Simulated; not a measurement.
# Optical response of a layer of TiSeO (model structure), part 2 of 2

A sheet has no bulk dielectric constant, so the results for TiSeO (model structure) are given per area. The cell was made here by substitution or stacking, whether or not such a phase is known.

DFT, PBE, plane-wave PAW, default files, scalar-relativistic, independent-particle optical response without local fields.

So far: The starting structure; Relaxation.

### 3. Ground state and bands

The self-consistent density comes first; it also tells whether there is a gap, which decides the occupations and the need for a Drude term.

This step: DFT, PBE, plane-wave PAW, default files, scalar-relativistic, ground state.

File input.yaml:

```yaml
crystal:
  lattice:
    - [3.2279797483, -2.9e-09, 0.0]
    - [-1.6139898716, 2.7955124664, 0.0]
    - [0.0, 0.0, 29.1081358591]
  atoms:
    - { symbol: Se, position: [0.6666666667, 0.3333333333, 0.3724790521] }
    - { symbol: Ti, position: [0.0, 0.0, 0.311873066] }
    - { symbol: O, position: [0.3333333333, 0.6666666667, 0.2865888349] }
  periodic: [true, true, false]
kpoints:
  mp_grid: { grid: [9, 9, 1] }
  band_path:
    path:
      - [0.0, 0.0, 0.0]
      - [0.5, 0.0, 0.0]
      - [0.33333333, 0.33333333, 0.0]
      - [0.0, 0.0, 0.0]
    npoints: 20
scf:
  occupations: { method: fermi_dirac, width: 0.05 }
  n_extra_bands: 7
hamiltonian:
  xc: pbe
  pseudopotentials: { kind: paw }
output:
  forces: true
  stress: true
  populations: true
  write_bands: true
  write_density: true
  write_potential: true
  elf: true
  volumetric_format: npy
```

Launch:

```bash
$ dft run input.yaml --threads 4 --pin off --max-ram 8192MiB --backend cpu --events-out ev --progress --plain --runs-dir out
```

Numbers of over 12 decimals in the logs are rounded to 6 here.

The program printed:

```text
[...]
Crystal: 3 atoms, lattice volume = 262.668 Å³
Basis set: ecut = 420 eV, 5233 PW (Γ), exchange–correlation on 48×48×400 points (8 copies of the dense FFT grid, shifted against one another)
Bands: 24, of which v1, the nominal top of the filled ones, is band 17 counted from 1 (16 counted from 0)
Symmetry: 6 space group operations
[...]
k-points: 12 of 81 (time reversal used)
[...]
SCF iter   1: F=—  HF=-8539.614496 eV  |F-HF|=—  |Δ(HF+E_count)|=         —  Δρ=2.64e-3  dr2=3.77e-2  ethr=1.77e-3  ⟨swp⟩=12.4  Hψ=1974  notcnv=0
[...]
SCF iter   7: F=-8539.614131 eV  HF=-8539.614131 eV  |F-HF|=2.48e-7  |Δ(HF+E_count)|=   1.27e-6  Δρ=5.57e-6  dr2=7.75e-8  ethr=2.94e-10  ⟨swp⟩=20.6  Hψ=3083  notcnv=0
SCF 1 converged in 7 iterations: F = -8539.614131 eV  dr2 = 7.75e-8
[...]
NSCF: frozen V_eff on 61 k-points
WARN: The output density's exchange-correlation potential varies sharply where the density is thin. Do not read a vacuum level from v_tot or v_xc, or from such a field of the output density. On a cell that repeats whose density bears no net charge and no dipole along the vacuum's axis use v_es (v_loc + v_h of the components); under efield.dipole_correction with no amplitude use v_es + v_field, which holds any externa [...]
SCF converged after 7 iterations
Free energy (F): -8539.614131 eV
[...]
Internal energy: -8539.607046 eV  (E = F + TS)
E sigma→0 (E₀):  -8539.610589 eV
Entropy (-TS):   -0.007086 eV (-2.362 meV/atom)
Fermi energy:    -4.323971 eV
[...]
--- Forces (eV/Å), atoms counted from 1 ---
  atom   1  Se    -0.00000000     0.00000000     0.00790740
  atom   2  Ti    -0.00000000     0.00000000    -0.01182096
  atom   3  O      0.00000000     0.00000000     0.00406759
  max |Σ_I F_I| component: 1.54e-4 eV/Å
--- 2D stress c σ (N/m, compression-positive) ---
       -0.005259       0.000000       0.000000
        0.000000      -0.005259       0.000000
        0.000000       0.000000       0.000000
  P = ½ c Tr σ = -0.0053 N/m
--- Band table (eV; the first three rows and the last of 12) ---
  k-point 0: bands = [... 13 lower, -10.3316, -7.6413, -4.3308, -4.3308, -3.8018, -3.8018, -3.3375, -1.3674, ... 3 higher]
  k-point 1: bands = [... 13 lower, -10.1492, -7.4434, -5.2933, -4.8052, -3.9851, -3.4203, -2.9503, -1.4055, ... 3 higher]
  k-point 2: bands = [... 13 lower, -9.8653, -7.3657, -6.7942, -5.3718, -4.0833, -3.1397, -2.9387, -1.8620, ... 3 higher]
  k-point 11: bands = [... 13 lower, -9.9060, -8.4920, -7.9511, -7.5118, -4.0639, -3.5520, -3.1042, -2.3144, ... 3 higher]
  the weakly bound empty levels are not read free of the cell's end (no_gap_told)
--- Löwdin populations: 3 sites ---
  site symbol       q [e]
     0     Se     16.2009
     1     Ti     10.9837
     2      O      6.6865
  spilling = 0.003793 (of n_electrons = 34.000000)
```

It took 6.1 s on 4 threads of Intel Xeon Platinum 8488C (Sapphire Rapids), shared host; peak memory 0.73 GiB.

Reading the cycles: dr2 is the Hartree energy of the density residual (eV), the measure of convergence; HF is the Harris–Foulkes estimate of the energy, which meets the free energy F at convergence.

This run has no spin polarisation, although Ti can carry a moment.

Read-outs, printed or worked out from the files:

```
free energy                  : -8539.6141 eV
Fermi energy                 : -4.324 eV
electrons                    : 34
symmetry operations          : 6
gap on the path              : 0.1258 eV
least direct gap on the path : 0.5290 eV
```

The gap, 0.13 eV, is so small that the occupations stay smeared, and the carriers that the smearing makes get a Drude term. The cell is left with forces up to 0.01 eV/Å after its relaxation.

Electronic bands along the path, in eV, zero at the Fermi level; v1 is the highest filled band, c1 the lowest empty one:

| point | v4 | v3 | v2 | v1 | c1 | c2 | c3 | c4 |
| --- | --- | --- | --- | --- | --- | --- | --- | --- |
| Γ | -6.01 | -3.32 | -0.01 | -0.01 | 0.52 | 0.52 | 0.99 | 2.96 |
| halfway | -5.46 | -3.33 | -2.56 | -1.16 | 0.22 | 1.20 | 1.31 | 2.44 |
| M | -5.38 | -4.47 | -2.98 | -1.58 | 0.42 | 0.83 | 1.08 | 2.77 |
| halfway | -5.28 | -4.42 | -3.08 | -2.62 | 0.31 | 0.74 | 1.40 | 2.17 |
| K | -5.58 | -4.17 | -3.63 | -3.19 | 0.26 | 0.77 | 1.22 | 2.01 |
| halfway | -5.32 | -3.63 | -2.52 | -1.81 | 0.31 | 0.87 | 1.60 | 2.54 |
| Γ | -6.01 | -3.32 | -0.01 | -0.01 | 0.52 | 0.52 | 0.99 | 2.96 |

Electrostatic potential energy in the ca plane at fractional y = 0.000, with atoms of Ti within 0.2 Å of it. With pseudopotentials it is smooth inside the atoms' cores, unlike the true potential.

Values in eV, 5 rows by 16 columns, each cell a mean:
```
  0   0   0   0  -1  -2 -20 -33 -10  -2   0   0   0   0   0   0
  0   0   0   0   0  -1  -7 -13  -8  -6  -1   0   0   0   0   0
  0   0   0   0   0  -1  -4  -5 -10 -11  -1   0   0   0   0   0
  0   0   0   0   0  -1 -10 -20  -7  -4   0   0   0   0   0   0
  0   0   0   0  -1  -3 -23 -34 -11  -1   0   0   0   0   0   0
```
Atoms in or near the plane, at fractional coordinates: Ti at (0.31, 0.00).

Valence density in the ca plane at fractional y = 0.000, with atoms of Ti within 0.2 Å of it. It is the smooth field of the valence electrons, not physical close to the nuclei.

Values in units of 1e0 e/Å³, 5 rows by 16 columns, each cell a mean:
```
0.0 0.0 0.0 0.0 0.0 0.0 1.2 4.7 0.3 0.1 0.0 0.0 0.0 0.0 0.0 0.0
0.0 0.0 0.0 0.0 0.0 0.0 0.3 0.4 0.4 0.3 0.0 0.0 0.0 0.0 0.0 0.0
0.0 0.0 0.0 0.0 0.0 0.1 0.3 0.2 0.4 0.4 0.1 0.0 0.0 0.0 0.0 0.0
0.0 0.0 0.0 0.0 0.0 0.0 0.4 0.9 0.3 0.2 0.0 0.0 0.0 0.0 0.0 0.0
0.0 0.0 0.0 0.0 0.0 0.0 1.8 6.4 0.4 0.1 0.0 0.0 0.0 0.0 0.0 0.0
```
Atoms in or near the plane, at fractional coordinates: Ti at (0.31, 0.00).

### 4. Spectrum

The spectrum is a sum over vertical transitions between filled and empty bands at the fixed density, so many empty bands are needed.

This step: DFT, PBE, plane-wave PAW, default files, scalar-relativistic, independent-particle optical response without local fields.

input.yaml, the sections that differ from step 3:

```yaml
kpoints:
  mp_grid: { grid: [12, 12, 1] }
scf:
  occupations: { method: fermi_dirac, width: 0.05 }
output:
  optics:
    e_range: [0, 15]
    de: 0.05
    sigma: 0.1
    drude_damping: 0.1
    nscf_kmesh: { grid: [24, 24, 1] }
    bands: { spectra_wanted_up_to: 15 }
# crystal, hamiltonian: as in step 3
```

The program printed:

```text
[...]
Crystal: 3 atoms, lattice volume = 262.668 Å³
Basis set: ecut = 420 eV, 5233 PW (Γ)
Bands: 21, of which v1, the nominal top of the filled ones, is band 17 counted from 1 (16 counted from 0)
Symmetry: 6 space group operations
[...]
k-points: 19 of 144 (time reversal used)
[...]
SCF iter   1: F=—  HF=-8539.615188 eV  |F-HF|=—  |Δ(HF+E_count)|=         —  Δρ=2.59e-3  dr2=3.87e-2  ethr=1.77e-3  ⟨swp⟩=10.9  Hψ=2617  notcnv=0
[...]
SCF iter  11: F=-8539.614654 eV  HF=-8539.614654 eV  |F-HF|=7.82e-11  |Δ(HF+E_count)|=  1.16e-10  Δρ=4.93e-8  dr2=4.46e-12  ethr=1.00e-12  ⟨swp⟩=4.4  Hψ=1762  notcnv=0
SCF 1 converged in 11 iterations: F = -8539.614654 eV  dr2 = 4.46e-12
[...]
WARN: output.optics: on 4 of the rows wanted, those up to 15.000 eV, the energy-loss function is not bounded in the bands left out, and is left empty along some axis. In full: what the bands over the 76 summed would add to eps1, eps2 and the energy-loss function is held between a lower and an upper bound (6 Lanczos steps). eps1, eps2 and their loss function (loss_summed_bands) are given on every row as the summed ban [...]
SCF converged after 11 iterations
Free energy (F): -8539.614654 eV
[...]
Internal energy: -8539.609625 eV  (E = F + TS)
E sigma→0 (E₀):  -8539.612139 eV
Entropy (-TS):   -0.005028 eV (-1.676 meV/atom)
Fermi energy:    -4.341942 eV
[...]
--- Band table (eV; the first three rows and the last of 19) ---
  k-point 0: bands = [... 13 lower, -10.3306, -7.6388, -4.3301, -4.3301, -3.7997, -3.7997, -3.3368, -1.3658]
  k-point 1: bands = [... 13 lower, -10.2026, -7.5191, -4.9154, -4.6491, -3.9508, -3.5323, -3.0454, -1.3079]
  k-point 2: bands = [... 13 lower, -10.0175, -7.2871, -6.1237, -5.1045, -4.0378, -3.2383, -2.8608, -1.7052]
  k-point 18: bands = [... 13 lower, -9.9054, -8.4884, -7.9489, -7.5094, -4.0644, -3.5515, -3.1040, -2.3157]
  the weakly bound empty levels are not read free of the cell's end (no_gap_told)
```

Run time: 2 min. Hardware: 4 threads; peak memory 2.3 GiB.

Numbers from this step:

* strongest absorbance peak: 5.046 eV
* peak absorbance: 17.38 %
* bands summed: 76
* spectra valid up to: 23.55 eV
* program's estimate of the k-sum error in Im epsilon: 0.03 %
* electrons in the f-sum: 16.39

The absorbance of the free sheet, E ∥ x or y has structure finer than the step of the table below, so its rows give means over 0.5 eV, whole bins alone (the curve runs from 0.3 to 15 eV). Peaks (eV: height): 0.70: 8.40, 2.80: 11.5, 5.05: 17.4, 6.65: 10.5, 8.90: 13.7, 9.55: 12.0, 11.25: 8.19.

The absorbance of the free sheet, E ∥ x or y by photon energy; means over each step:

photon energy (eV), absorbance of the free sheet, E ∥ x or y (%) and a bar from the least value:
```
      1.0        7.4 #############
      1.5        6.1 #########
      2.0        6.3 ##########
      2.5        7.9 ###############
      3.0        7.1 ############
      3.5        4.7 ####
      4.0        4.7 #####
      4.5        7.1 ############
      5.0       12.7 ##############################
      5.5       12.7 ##############################
      6.0        8.9 ##################
      6.5        8.3 ################
      7.0        3.2 
      7.5        3.4 #
      8.0        8.5 #################
      8.5       10.0 #####################
      9.0       12.0 ############################
      9.5       11.0 #########################
     10.0        9.5 ####################
     10.5        6.8 ###########
     11.0        6.8 ###########
     11.5        7.0 ############
     12.0        5.7 ########
     12.5        5.5 #######
     13.0        5.9 #########
     13.5        6.0 #########
     14.0        5.7 ########
     14.5        5.3 ######
```

The Im polarisability per area, E ∥ x or y has structure finer than the step of the table below, so its rows give means over 0.5 eV, whole bins alone (the curve runs from 0.3 to 15 eV). Peaks (eV: height): 0.65: 21.6, 2.80: 7.32, 5.05: 6.62.

The Im polarisability per area, E ∥ x or y by photon energy; means over each step:

| photon energy (eV) | Im polarisability per area, E ∥ x or y (Å) |
| --- | --- |
| 1.0 | 12.9 |
| 1.5 | 6.96 |
| 2.0 | 5.35 |
| 2.5 | 5.36 |
| 3.0 | 4.13 |
| 3.5 | 2.21 |
| 4.0 | 1.94 |
| 4.5 | 2.65 |
| 5.0 | 4.64 |
| 5.5 | 4.18 |
| 6.0 | 2.59 |
| 6.5 | 2.20 |
| 7.0 | 0.767 |
| 7.5 | 0.740 |
| 8.0 | 1.83 |
| 8.5 | 2.05 |
| 9.0 | 2.41 |
| 9.5 | 2.05 |
| 10.0 | 1.66 |
| 10.5 | 1.10 |
| 11.0 | 1.05 |
| 11.5 | 1.04 |
| 12.0 | 0.791 |
| 12.5 | 0.731 |
| 13.0 | 0.763 |
| 13.5 | 0.744 |
| 14.0 | 0.680 |
| 14.5 | 0.605 |

The Re polarisability per area, E ∥ x or y by photon energy:

photon energy (eV), Re polarisability per area, E ∥ x or y (Å) and a bar from the least value:
```
      0.5       24.8 ##############################
      1.0        1.9 #####
      1.5        0.5 ###
      2.0        0.8 ####
      2.5        2.1 #####
      3.0       -2.4 
      3.5       -0.3 ##
      4.0        1.3 ####
      4.5        2.0 #####
      5.0        2.7 ######
      5.5       -0.5 ##
      6.0       -1.8 #
      6.5       -0.5 ##
      7.0       -1.1 #
      7.5        0.2 ###
      8.0        0.8 ###
      8.5        0.0 ###
      9.0       -0.7 ##
      9.5       -0.7 ##
     10.0       -1.2 #
     10.5       -1.1 #
     11.0       -0.7 ##
     11.5       -0.8 ##
     12.0       -0.9 ##
     12.5       -0.7 ##
     13.0       -0.6 ##
     13.5       -0.6 ##
     14.0       -0.7 ##
     14.5       -0.6 ##
     15.0       -0.7 ##
```

### 5. Results

```yaml
gap_on_the_path: 0.126 eV
least_direct_gap_on_the_path: 0.529 eV
strongest_absorbance_peak: 5.05 eV
peak_absorbance: 17.4 %
```

What this shows: At this level (PBE, independent particles) the TiSeO sheet is metallic or nearly so and absorbs 5.3 % of green light at normal incidence. In the base run the highest peak of the absorbance, the carriers’ rise at the lowest energies apart, is 17.4 % of normally incident light, at 5.05 eV (E ∥ x, up to 15 eV). The carriers' damping of 0.1 eV is typed, not computed; it shapes the response at the lowest energies. The run has no spin polarisation; magnetic order or correlation, untested here, could change the spectrum. In the base run the cell is 29.1 Å high, and the in-plane polarisability is (ε − 1) times that height over 4π; a run in another cell uses its own height. The gap is so small that the smearing puts carriers across it; at a true gap they would be absent, and excitons are missing too. The Fermi-Dirac width of 0.05 eV acts as an electron temperature of 580 K in the carriers' term.

[Logs are printed without paths, hosts, clocks, repeated set-up lines and the standing remarks that a program may print on its own settings, such as how far it seeks lower states.]

[Hosts, paths, dates, database ids (printed as entryN), source tags and the programs' standing remarks are cut or masked in the printed files.]
